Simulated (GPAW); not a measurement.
# Cost against accuracy in the optics of SiO2 (Quartz)

Aim: to see which settings the spectrum of SiO2 (Quartz) depends on, and what each costs.

Calculated with GPAW 26.7.0; DFT, PBE, plane-wave PAW (GPAW data sets), scalar-relativistic, RPA, optical limit.

Report form: the programs' logs are mostly left out.

## (1) The starting structure

Symmetry: P3_121, No. 152, trigonal system. The conventional cell has a = 4.916 Å, b = 4.916 Å, c = 5.409 Å, α = 90.00°, β = 90.00°, γ = 120.00°. Nearest to Si lie 4 O at 1.61 Å. Nearest to O lie 2 Si at 1.61 Å. Farther neighbours and most contacts between anions are not listed.

## (2) Ground state

First the ground state: is it a metal or has it a gap?

This step: DFT, PBE, plane-wave PAW (GPAW data sets), scalar-relativistic, ground state (GPAW 26.7.0).

gs.py

```python
from ase import Atoms
from ase.dft.bandgap import bandgap
from gpaw import GPAW, PW, FermiDirac

atoms = Atoms(['Si', 'Si', 'Si', 'O', 'O', 'O', 'O', 'O', 'O'],
              cell=[[4.915800000000, 0.000000000000, 0.000000000000],
                    [-2.457900000000, 4.257207679900, 0.000000000000],
                    [0.000000000000, 0.000000000000, 5.409100000000]],
              scaled_positions=[[0.469700000000, 0.469700000000, 0.000000000000],
                                [0.000000000000, 0.530300000000, 0.666666666700],
                                [0.530300000000, 0.000000000000, 0.333333333300],
                                [0.853800000000, 0.268000000000, 0.452333333300],
                                [0.732000000000, 0.585800000000, 0.785666666700],
                                [0.414200000000, 0.146200000000, 0.119000000000],
                                [0.268000000000, 0.853800000000, 0.547666666700],
                                [0.585800000000, 0.732000000000, 0.214333333300],
                                [0.146200000000, 0.414200000000, 0.881000000000]],
              pbc=[True, True, True])
atoms.calc = GPAW(mode=PW(550), xc='PBE', kpts={'size': (6, 6, 5), 'gamma': True},
                  occupations=FermiDirac(0.05), maxiter=150, txt='gs.txt')
print('energy (eV)', atoms.get_potential_energy())
print('Fermi level (eV)', atoms.calc.get_fermi_level())
print('valence electrons', atoms.calc.get_number_of_electrons())
print('gap (eV)', bandgap(atoms.calc, output=None)[0])
print('direct gap (eV)', bandgap(atoms.calc, direct=True, output=None)[0])
atoms.calc.write('gs.gpw')
```

Launch:

```sh
OMP_NUM_THREADS=1 python gs.py
```

Wall time 1.8 min (1 thread of Arm Neoverse V1, shared host); peak memory 0.31 GiB.

This step gave:

| Item | Value |
| --- | --- |
| energy | -70.3478 eV |
| Fermi energy | 2.684 eV |
| gap on the k-mesh | 6.017 eV |
| direct gap on the mesh | 6.335 eV |
| electrons | 48 |

There is a gap, 6.02 eV on this mesh (points off the mesh can give less), so no carriers' term is needed.

## (3) Bands for the response

The response needs many more empty bands than the density does.

This step: DFT, PBE, plane-wave PAW (GPAW data sets), scalar-relativistic, bands at fixed density (GPAW 26.7.0).

nscf.py

```python
from ase.dft.bandgap import bandgap
from gpaw import GPAW, FermiDirac

calc = GPAW('gs.gpw').fixed_density(kpts={'size': (6, 6, 5), 'gamma': True}, nbands=72, convergence={'bands': 66},
                                    occupations=FermiDirac(0.001), txt='nscf.txt')
print('gap (eV)', bandgap(calc, output=None)[0])
print('direct gap (eV)', bandgap(calc, direct=True, output=None)[0])
print('top band over the Fermi level (eV)', min(calc.get_eigenvalues(kpt=k)[65] for k in range(len(calc.get_ibz_k_points()))) - calc.get_fermi_level())
calc.write('full.gpw', mode='all')
```

Launch:

```sh
OMP_NUM_THREADS=1 python nscf.py
```

The job ended after 8.4 min (1 thread; peak memory 0.46 GiB).

## (4) Dielectric function, RPA

Transitions between filled and empty bands, summed over the zone, give the optical response, so mesh, band count and broadening shape it.

The induced potential is part of this response.

This step: DFT, PBE, plane-wave PAW (GPAW data sets), scalar-relativistic, RPA, optical limit (GPAW 26.7.0).

df.py

```python
from gpaw.response.df import DielectricFunction

df = DielectricFunction('full.gpw', frequencies={'type': 'nonlinear', 'domega0': 0.03, 'omega2': 8},
                        ecut=50,
                        eta=0.12,
                        nbands=66,
                        txt='df.txt')
for direction in ['x', 'z']:
    df.get_dielectric_function(xc='RPA', direction=direction, filename=f'df_{direction}.csv')
```

Launch:

```sh
OMP_NUM_THREADS=1 python df.py
```

Wall time 57 s (1 thread); peak memory 0.39 GiB.

Read-outs, printed or worked out from the files:

| Quantity | Value |
| --- | --- |
| electronic dielectric constant ε∞, mean over x, y and z (by symmetry where fewer were run) | 2.319 |

Sum at mesh points, not converged in k; values under the direct gap are tails of Lorentzian lines. Table of Im ε by photon energy; read off at these points:

```
photon energy (eV)    E ∥ x    E ∥ z
              0.00        0        0
              0.50   9.7e-4  0.00101
              1.00  0.00197  0.00205
              1.50  0.00301  0.00315
              2.00  0.00414  0.00433
              2.50  0.00539  0.00564
              3.00  0.00681  0.00712
              3.50  0.00846  0.00886
              4.00   0.0104   0.0110
              4.50   0.0129   0.0136
              5.00   0.0161   0.0170
              5.50   0.0205   0.0216
              6.00   0.0272   0.0285
              6.50   0.0406   0.0405
              7.00   0.0714   0.0689
              7.50    0.243    0.241
              8.00    0.600    0.760
              8.50    0.695    0.703
              9.00     1.28     1.61
              9.50     1.95     2.55
              9.68     2.23     3.07
             10.00     2.71     2.81
             10.50     2.95     2.33
             11.00     2.37     2.27
             11.50     1.95     1.78
             12.00     1.80     2.07
             12.50     1.89     1.77
             13.00     1.89     2.06
             13.50     1.86     1.80
```

The Im ε (E ∥ x) has its highest peak at 10.4 eV. 

## (5) Scissors of 2 eV

The gap is opened by hand; the transitions move up and the static response falls.

df.py, as its differences from that of step 4:

```diff
@@ -6,2 +6,3 @@
                         nbands=66,
+                        eshift=2,
                         txt='df.txt')
```

Launch:

```sh
OMP_NUM_THREADS=1 python df.py
```

Elapsed: 57 s, on 1 thread; peak memory 0.39 GiB.

Numbers from this step:

- electronic dielectric constant ε∞, mean over x, y and z (by symmetry where fewer were run): 2.154

The runs together, line E ∥ x. The Im ε, E ∥ x by photon energy; read off at these points:

```
photon energy (eV)  base run  scissors of 2 eV
              0.00         0                 0
              0.50    9.7e-4            6.0e-4
              1.00   0.00197           0.00121
              1.50   0.00301           0.00184
              2.00   0.00414           0.00251
              2.50   0.00539           0.00322
              3.00   0.00681           0.00399
              3.50   0.00846           0.00485
              4.00    0.0104           0.00581
              4.50    0.0129           0.00691
              5.00    0.0161           0.00820
              5.50    0.0205           0.00974
              6.00    0.0272            0.0116
              6.50    0.0406            0.0140
              7.00    0.0714            0.0171
              7.50     0.243            0.0215
              8.00     0.600            0.0281
              8.50     0.695            0.0415
              9.00      1.28            0.0725
              9.50      1.95             0.239
             10.00      2.71             0.596
             10.50      2.95             0.699
             11.00      2.37              1.27
             11.50      1.95              1.95
             12.00      1.80              2.71
             12.42      1.86              3.04
             12.50      1.89              2.94
             13.00      1.89              2.38
             13.50      1.86              1.96
```

ε∞ goes from 2.32 to 2.15, at about the same cost with the bands' step included (this step alone took 57 s, against 57 s).

The Im ε, E ∥ x (base run) has its highest peak at 10.4 eV. 

## (6) Scissors of 3 eV

A scissors shift moves all empty bands up rigidly, as a cheap stand-in for the quasiparticle correction.

df.py, as its differences from that of step 5:

```diff
@@ -6,3 +6,3 @@
                         nbands=66,
-                        eshift=2,
+                        eshift=3,
                         txt='df.txt')
```

Launch:

```sh
OMP_NUM_THREADS=1 python df.py
```

The job ended after 57 s (1 thread; peak memory 0.39 GiB).

Read-outs, printed or worked out from the files:

```
electronic dielectric constant ε∞, mean over x, y and z (by symmetry where fewer were run) : 2.087
```

The Im ε, E ∥ x has structure finer than the step of the table below, so its rows give means over 0.5 eV, whole bins alone (the curve runs from 0 to 14.0 eV). Peaks (eV: height): base run 10.45: 3.02; scissors of 3 eV 13.43: 3.04.

The runs together, line E ∥ x. Table of Im ε, E ∥ x by photon energy; means over each step:

```
photon energy (eV)  base run  scissors of 3 eV
               0.5    9.7e-4            4.9e-4
               1.0   0.00197            9.8e-4
               1.5   0.00302           0.00149
               2.0   0.00415           0.00202
               2.5   0.00540           0.00259
               3.0   0.00682           0.00319
               3.5   0.00847           0.00384
               4.0    0.0105           0.00457
               4.5    0.0129           0.00538
               5.0    0.0162           0.00631
               5.5    0.0206           0.00738
               6.0    0.0275           0.00864
               6.5    0.0417            0.0102
               7.0    0.0745            0.0120
               7.5     0.217            0.0144
               8.0     0.577            0.0175
               8.5     0.791            0.0219
               9.0      1.28            0.0287
               9.5      1.98            0.0428
              10.0      2.61            0.0757
              10.5      2.87             0.219
              11.0      2.35             0.577
              11.5      1.96             0.794
              12.0      1.82              1.29
              12.5      1.89              1.98
              13.0      1.89              2.61
              13.5      1.88              2.88
```

ε∞ goes from 2.32 to 2.09, at about the same cost with the bands' step included (this step alone took 57 s, against 57 s).

## (7) ALDA kernel

The adiabatic LDA kernel adds short-range exchange and correlation to the response; in crystals it binds no excitons.

This step: DFT, PBE, plane-wave PAW (GPAW data sets), scalar-relativistic, linear-response TDDFT with the ALDA kernel, optical limit (GPAW 26.7.0).

df.py

```python
from gpaw.response.df import DielectricFunction

df = DielectricFunction('full.gpw', frequencies={'type': 'nonlinear', 'domega0': 0.03, 'omega2': 8},
                        ecut=50,
                        eta=0.12,
                        nbands=66,
                        txt='df.txt')
for direction in ['x', 'z']:
    df.get_dielectric_function(xc='ALDA', direction=direction, filename=f'df_{direction}.csv')
```

Launch:

```sh
OMP_NUM_THREADS=1 python df.py
```

Elapsed: 72 s, on 1 thread; peak memory 0.75 GiB.

This step gave:

- electronic dielectric constant ε∞, mean over x, y and z (by symmetry where fewer were run): 2.374

The runs together, line E ∥ x. Im ε, E ∥ x against photon energy; read off at these points:

```
photon energy (eV)  base run  ALDA kernel
              0.00         0            0
              0.50    9.7e-4      0.00102
              1.00   0.00197      0.00207
              1.50   0.00301      0.00317
              2.00   0.00414      0.00436
              2.50   0.00539      0.00567
              3.00   0.00681      0.00716
              3.50   0.00846      0.00890
              4.00    0.0104       0.0110
              4.50    0.0129       0.0136
              5.00    0.0161       0.0169
              5.50    0.0205       0.0216
              6.00    0.0272       0.0285
              6.50    0.0406       0.0425
              7.00    0.0714       0.0742
              7.50     0.243        0.251
              8.00     0.600        0.626
              8.50     0.695        0.717
              9.00      1.28         1.35
              9.50      1.95         2.06
             10.00      2.71         2.86
             10.38      3.01         3.13
             10.50      2.95         3.01
             11.00      2.37         2.38
             11.50      1.95         2.01
             12.00      1.80         2.02
             12.50      1.89         2.15
             13.00      1.89         2.06
             13.50      1.86         2.03
```

ε∞ goes from 2.32 to 2.37, at about the same cost with the bands' step included (this step alone took 72 s, against 57 s).

The Im ε, E ∥ x (base run) has its highest peak at 10.4 eV. 

## (8) ALDA kernel with scissors of 0.5 eV

ALDA on top of RPA lets exchange and correlation respond too.

df.py, as its differences from that of step 7:

```diff
@@ -6,2 +6,3 @@
                         nbands=66,
+                        eshift=0.5,
                         txt='df.txt')
```

Launch:

```sh
OMP_NUM_THREADS=1 python df.py
```

It took 72 s on 1 thread; peak memory 0.75 GiB.

Read-outs, printed or worked out from the files:

| Property | Result |
| --- | --- |
| electronic dielectric constant ε∞, mean over x, y and z (by symmetry where fewer were run) | 2.325 |

The runs together, line E ∥ x. The Im ε, E ∥ x by photon energy; read off at these points:

```
photon energy (eV)  base run  ALDA kernel with scissors of 0.5 eV
              0.00         0                                    0
              0.50    9.7e-4                               9.0e-4
              1.00   0.00197                              0.00182
              1.50   0.00301                              0.00278
              2.00   0.00414                              0.00380
              2.50   0.00539                              0.00493
              3.00   0.00681                              0.00618
              3.50   0.00846                              0.00763
              4.00    0.0104                              0.00932
              4.50    0.0129                               0.0114
              5.00    0.0161                               0.0139
              5.50    0.0205                               0.0173
              6.00    0.0272                               0.0219
              6.50    0.0406                               0.0288
              7.00    0.0714                               0.0428
              7.50     0.243                               0.0744
              8.00     0.600                                0.250
              8.50     0.695                                0.625
              9.00      1.28                                0.719
              9.50      1.95                                 1.34
             10.00      2.71                                 2.07
             10.50      2.95                                 2.86
             10.88      2.51                                 3.13
             11.00      2.37                                 3.01
             11.50      1.95                                 2.39
             12.00      1.80                                 2.01
             12.50      1.89                                 2.02
             13.00      1.89                                 2.15
             13.50      1.86                                 2.06
```

ε∞ stays at 2.32, at about the same cost with the bands' step included (this step alone took 72 s, against 57 s). Kernel and scissors change together here, so their effects are mixed.

## (9) ALDA kernel with scissors of 1 eV

df.py, as its differences from that of step 8:

```diff
@@ -6,3 +6,3 @@
                         nbands=66,
-                        eshift=0.5,
+                        eshift=1,
                         txt='df.txt')
```

Launch:

```sh
OMP_NUM_THREADS=1 python df.py
```

Run time: 72 s. Hardware: 1 thread; peak memory 0.75 GiB.

Numbers from this step:

- electronic dielectric constant ε∞, mean over x, y and z (by symmetry where fewer were run): 2.279

The runs together, line E ∥ x. The Im ε, E ∥ x by photon energy; read off at these points:

```
photon energy (eV)  base run  ALDA kernel with scissors of 1 eV
              0.00         0                                  0
              0.50    9.7e-4                             7.9e-4
              1.00   0.00197                            0.00161
              1.50   0.00301                            0.00245
              2.00   0.00414                            0.00334
              2.50   0.00539                            0.00432
              3.00   0.00681                            0.00539
              3.50   0.00846                            0.00661
              4.00    0.0104                            0.00801
              4.50    0.0129                            0.00968
              5.00    0.0161                             0.0117
              5.50    0.0205                             0.0142
              6.00    0.0272                             0.0175
              6.50    0.0406                             0.0221
              7.00    0.0714                             0.0290
              7.50     0.243                             0.0430
              8.00     0.600                             0.0748
              8.50     0.695                              0.252
              9.00      1.28                              0.622
              9.50      1.95                              0.722
             10.00      2.71                               1.35
             10.50      2.95                               2.06
             11.00      2.37                               2.86
             11.40      2.03                               3.13
             11.50      1.95                               3.01
             12.00      1.80                               2.38
             12.50      1.89                               2.01
             13.00      1.89                               2.02
             13.50      1.86                               2.15
```

ε∞ goes from 2.32 to 2.28, at about the same cost with the bands' step included (this step alone took 72 s, against 57 s). Kernel and scissors change together here, so their effects are mixed.

## (10) Runs side by side

Times include the step that made the bands; memory is that of the last step alone.

Times are for 1 thread of Arm Neoverse V1, shared host. Results by setting:

```
no.                                  run  electronic dielectric constant ε∞, mean over x, y and z (by symmetry where fewer were run)     time  memory (GiB)
  1             dielectric function, RPA                                                                                       2.319  9.4 min          0.39
  2                     scissors of 2 eV                                                                                       2.154  9.4 min          0.39
  3                     scissors of 3 eV                                                                                       2.087  9.4 min          0.39
  4                          ALDA kernel                                                                                       2.374  9.6 min          0.75
  5  ALDA kernel with scissors of 0.5 eV                                                                                       2.325  9.6 min          0.75
  6    ALDA kernel with scissors of 1 eV                                                                                       2.279  9.6 min          0.75
```

## (11) What came out

```
electronic dielectric constant ε∞, mean over x, y and z (by symmetry where fewer were run) (RPA) : 2.32
```

ε∞ moves most in “scissors of 3 eV” (-10 %), “scissors of 2 eV” (-7 %) and “ALDA kernel” (+2 %). It changes by under 1 % in “ALDA kernel with scissors of 0.5 eV”. On the mesh the gap is 6.02 eV and the least direct gap 6.33 eV, so on this mesh the band edges lie at different points. Across the runs of step 10 the electronic dielectric constant ε∞, mean over x, y and z (by symmetry where fewer were run) runs from 2.09 (scissors of 3 eV) to 2.37 (ALDA kernel). In the base spectrum excitons and phonon-assisted transitions are missing; PBE gaps are as a rule too small, which pulls the onset down and ε∞ up. In this version of GPAW the matrix elements of the optical limit are incomplete, which can lower ε − 1 by up to a tenth where first-row anions or d states rule, and shift it by more in d metals. In the base run the sum runs over mesh points 0.25 Å⁻¹ apart with no interpolation, so peaks are partly noise of the mesh and static values carry its error.

[Machine, clock and banner lines and Python warnings are left out of the logs.]

[Logs are printed without paths, hosts, clocks, repeated set-up lines and the standing remarks that a program may print on its own settings, such as how far it seeks lower states.]

[Hosts, paths, dates, database ids (printed as entryN), source tags and the programs' standing remarks are cut or masked in the printed files.]
